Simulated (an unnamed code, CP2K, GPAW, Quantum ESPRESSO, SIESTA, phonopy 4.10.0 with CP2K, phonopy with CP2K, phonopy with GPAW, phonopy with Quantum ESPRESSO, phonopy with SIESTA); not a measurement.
# BaTiO3 (Pm-3m): frozen phonons in the unit cell, part 4 of 4

Is this structure of BaTiO3 (Pm-3m) stable at the zone centre, and do the programs agree?

unnamed code; DFT LDA, scalar-relativistic, plane waves, PAW (first level; the others are named where they enter).

So far, highest optical zone-centre mode (no LO-TO term) (cm⁻¹): step 6 (reference phonons by linear response, LDA) 480; step 8 (force constants by phonopy, GPAW LDA) 501; step 11 (force constants by phonopy, Quantum ESPRESSO LDA) 483; step 14 (force constants by phonopy, SIESTA LDA DZP) 490.

## (17) From forces to phonons, CP2K GFN1-xTB

Level of this step: GFN1-xTB tight binding, periodic (phonopy 4.10.0 with CP2K).

Input file phonons.py:

```python
import numpy as np
import phonopy

ph = phonopy.load('phonopy_disp.yaml', produce_fc=False, is_nac=False)
f = np.load('forces.npy')
ph.forces = f - f.mean(axis=1, keepdims=True)
ph.produce_force_constants()
ph.symmetrize_force_constants()
ph.run_qpoints([[0, 0, 0]])
print('THz', np.round(ph.qpoints.frequencies[0], 3))
ph.set_irreps([0, 0, 0], degeneracy_tolerance=0.05)
ph.show_irreps()
```

Launch:

```sh
python phonons.py
```

The program printed:

```text
THz [-0.     0.     0.     5.722  5.722  5.722 10.047 10.047 10.047 11.006
 11.006 11.006 15.958 15.958 15.958]

-------------------------------
  Irreducible representations
-------------------------------
q-point: [0. 0. 0.]
Point group: m-3m
Point group at q-point: m-3m

Original rotation matrices:

     1         2         3         4         5         6
 --------  --------  --------  --------  --------  --------
  1  0  0  -1  0  0   0 -1  0   0  1  0  -1  0  0   1  0  0
  0  1  0   0 -1  0   1  0  0  -1  0  0   0 -1  0   0  1  0
  0  0  1   0  0 -1   0  0  1   0  0 -1   0  0  1   0  0 -1

     7         8         9        10        11        12
 --------  --------  --------  --------  --------  --------
[...]
13        14        15        16        17        18
 --------  --------  --------  --------  --------  --------
[...]
37        38        39        40        41        42
[...]
43        44        45        46        47        48
[...]
Transformation matrix:

 1.000  0.000  0.000
 0.000  1.000  0.000
[...]
C2        sgd       C3        S6        C4        S4
[...]
C3        S6        C2        sgd       C3        S6
[...]
C4        S4        C3        S6        C4        S4
[...]
C3        S6        C2        sgd       C3        S6
 --------  --------  --------  --------  --------  --------
[...]
C2        sgd       C3        S6        C4        S4
 --------  --------  --------  --------  --------  --------
[...]
0  0 -1   0  0  1   0  0 -1   0  0  1   0  0 -1   0  0  1
  0 -1  0   0  1  0  -1  0  0   1  0  0   0  1  0   0 -1  0

Character table:

  1 (  -0.000): T1u
    ( 3,   0.0) ( 3, 180.0) ( 1,   0.0) ( 1, 180.0) ( 1, 180.0) ( 1,   0.0)
    ( 1,   0.0) ( 1, 180.0) ( 1, 180.0) ( 1,   0.0) ( 1, 180.0) ( 1,   0.0)
    ( 1, 180.0) ( 1,   0.0) ( 1, 180.0) ( 1,   0.0) ( 0,   0.0) ( 0,   0.0)
[...]
4 (   5.722): T1u
[...]
7 (  10.047): T1u
[...]
10 (  11.006): T2u
[...]
13 (  15.958): T1u
[...]
( 0,   0.0) ( 0,   0.0) ( 1, 180.0) ( 1,   0.0) ( 0,   0.0) ( 0,   0.0)
    ( 1, 180.0) ( 1,   0.0) ( 0,   0.0) ( 0,   0.0) ( 1,   0.0) ( 1, 180.0)
```

Numbers from this step:

* highest optical zone-centre mode (no LO-TO term): 532.3 cm⁻¹
* lowest optical zone-centre mode: 190.9 cm⁻¹

No LO-TO term; unit eigenvectors of the mass-weighted matrix. Modes at Γ, with each element's share of the kinetic energy:

| mode | frequency (cm⁻¹) | symmetry | Ba % | Ti % | O % |
| --- | --- | --- | --- | --- | --- |
| 1 | 0.0 | T1u | 59 | 21 | 21 |
| 2 | 0.0 | T1u | 59 | 21 | 21 |
| 3 | 0.0 | T1u | 59 | 21 | 21 |
| 4 | 190.9 | T1u | 37 | 53 | 10 |
| 5 | 190.9 | T1u | 37 | 53 | 10 |
| 6 | 190.9 | T1u | 37 | 53 | 10 |
| 7 | 335.1 | T1u | 4 | 26 | 70 |
| 8 | 335.1 | T1u | 4 | 26 | 70 |
| 9 | 335.1 | T1u | 4 | 26 | 70 |
| 10 | 367.1 | T2u | 0 | 0 | 100 |
| 11 | 367.1 | T2u | 0 | 0 | 100 |
| 12 | 367.1 | T2u | 0 | 0 | 100 |
| 13 | 532.3 | T1u | 1 | 0 | 99 |
| 14 | 532.3 | T1u | 1 | 0 | 99 |
| 15 | 532.3 | T1u | 1 | 0 | 99 |

Displacements in mode 5 (190.9 cm⁻¹), the largest set to 1:
```
Ba1  0.01 -0.28 -0.49
Ti2 -0.02  0.58  1.00
O3  -0.01  0.17  0.30
O4  -0.01  0.36  0.30
O5  -0.01  0.17  0.62
```

Displacements in mode 8 (335.1 cm⁻¹), the largest set to 1:
```
Ba1 -0.05 -0.13 -0.02
Ti2 -0.22 -0.57 -0.09
O3   0.39  0.91  0.15
O4   0.35  1.00  0.15
O5   0.35  0.91  0.16
```

The highest optical mode goes from 480 cm⁻¹ in the first level to 532 cm⁻¹ in the same cell, which was relaxed with LDA and not with GFN1-xTB. The imaginary modes of the first level are gone.

## (18) The two compared: unnamed-code LDA and CP2K GFN1-xTB

Numbers from this step:

* root-mean-square difference: 197.9 cm⁻¹
* largest difference: 350.6 cm⁻¹

Optical modes, paired by symmetry label. Frequencies side by side, by row:

| q (reciprocal lattice) | mode | unnamed-code LDA (cm⁻¹) | CP2K GFN1-xTB (cm⁻¹) |
| --- | --- | --- | --- |
| 0 0 0 | 1 | -159.7 | 190.9 |
| 0 0 0 | 2 | -159.7 | 190.9 |
| 0 0 0 | 3 | -159.7 | 190.9 |
| 0 0 0 | 7 | 180.6 | 335.1 |
| 0 0 0 | 8 | 180.6 | 335.1 |
| 0 0 0 | 9 | 180.6 | 335.1 |
| 0 0 0 | 10 | 282.8 | 367.1 |
| 0 0 0 | 11 | 282.8 | 367.1 |
| 0 0 0 | 12 | 282.8 | 367.1 |
| 0 0 0 | 13 | 479.7 | 532.3 |
| 0 0 0 | 14 | 479.7 | 532.3 |
| 0 0 0 | 15 | 479.7 | 532.3 |

The largest difference on the solved modes is 350.6 cm⁻¹, 73 % of the first level's highest frequency, on a mode that goes from 160i to 191 cm⁻¹.

## (19) All levels side by side

Results are set side by side.

Optical modes at the zone centre, no LO-TO term. Levels:

| level | volume (Å³/atom) | highest (cm⁻¹) | median (cm⁻¹) | lowest optical (cm⁻¹) | imaginary modes | CPU time (s) |
| --- | --- | --- | --- | --- | --- | --- |
| unnamed-code LDA | 12.18 | 479.7 | 231.7 | -159.7 | 3 | 75.8 |
| GPAW LDA 400 | 12.18 | 500.8 | 238.2 | -196 | 3 | – |
| Quantum ESPRESSO LDA JTH PAW 50 | 12.18 | 482.9 | 239.5 | -139.5 | 3 | – |
| SIESTA LDA DZP | 12.18 | 490.1 | 266.1 | -219.8 | 3 | – |
| CP2K GFN1-xTB | 12.18 | 532.3 | 351.1 | 190.9 | 0 | – |

The highest mode spans 479.7 to 532.3 cm⁻¹ over the rows.

## (20) Results

```json
{"space group after relaxation": "Pm-3m", "volume per atom": "12.2 Å³", "gap on the k-mesh": "1.83 eV", "highest and lowest optical mode, unnamed-code LDA": "480 and -160 cm⁻¹", "highest and lowest optical mode, GPAW LDA 400": "501 and -196 cm⁻¹", "highest and lowest optical mode, Quantum ESPRESSO LDA JTH PAW 50": "483 and -140 cm⁻¹", "highest and lowest optical mode, SIESTA LDA DZP": "490 and -220 cm⁻¹", "highest and lowest optical mode, CP2K GFN1-xTB": "532 and 191 cm⁻¹", "highest optical zone-centre mode (no LO-TO term) (first level)": "479.7 cm⁻¹"}
```

What this shows: With unnamed-code LDA the optical modes of BaTiO3 at the zone centre run from 160i to 480 cm⁻¹, so the structure is a saddle point at this level. Without the LO-TO term the highest polar mode is the transverse one. In the first level's cell, Quantum ESPRESSO LDA JTH PAW 50 misses unnamed-code LDA by 2.4 %, and CP2K GFN1-xTB, the farthest, misses it by 41 % of its highest frequency (root mean square). Of the further levels GPAW LDA 400 and SIESTA LDA DZP stand closest, 5.1 % apart by the same measure. Imaginary modes count as negative numbers here; near zero a small change of the force constants moves a frequency far, so these shares overstate differences in soft modes and another measure could rank the levels otherwise. Only unnamed-code LDA, GPAW LDA 400, Quantum ESPRESSO LDA JTH PAW 50 and SIESTA LDA DZP have imaginary modes at the zone centre. No LO-TO term was added to the displaced-cell results, so polar modes near Γ lack their splitting. Fitted and semiempirical models are trusted only near the systems that they were fitted to. These are harmonic frequencies at zero temperature: anharmonic shifts and linewidths and thermal expansion are left out. Spin-orbit coupling is left out, which can matter for the heavy elements here.

Wall times in the study that this comes from, which may hold more runs than are used here (BaTiO3, 5 atoms), on shared hosts:

| program | run | level | k-mesh | cutoff | basis | supercell | hardware | runs | wall time |
| --- | --- | --- | --- | --- | --- | --- | --- | --- | --- |
| unnamed code | SCF | LDA | 4×4×4 | 420 eV | – | – | 4 threads of Intel Xeon Platinum 8488C (Sapphire Rapids) | 1 | 0.44 s |
| unnamed code | cell relaxation | LDA | 6×6×6 | 420 eV | – | – | 4 threads of Intel Xeon Platinum 8488C (Sapphire Rapids) | 3 | 1.6 to 2.1 s each |
| unnamed code | DFPT phonons | LDA | 6×6×6 | 420 eV | – | – | 4 threads of Intel Xeon Platinum 8488C (Sapphire Rapids) | 1 | 22 s |

[Host names and launcher messages were left out of these logs when they were recorded.]

[Logs are printed without paths, hosts, clocks, repeated set-up lines and the standing remarks that a program may print on its own settings, such as how far it seeks lower states.]

[Hosts, paths, dates, database ids (printed as entryN), source tags and the programs' standing remarks are cut or masked in the printed files.]

[This study's Quantum ESPRESSO runs used version 7.5.]
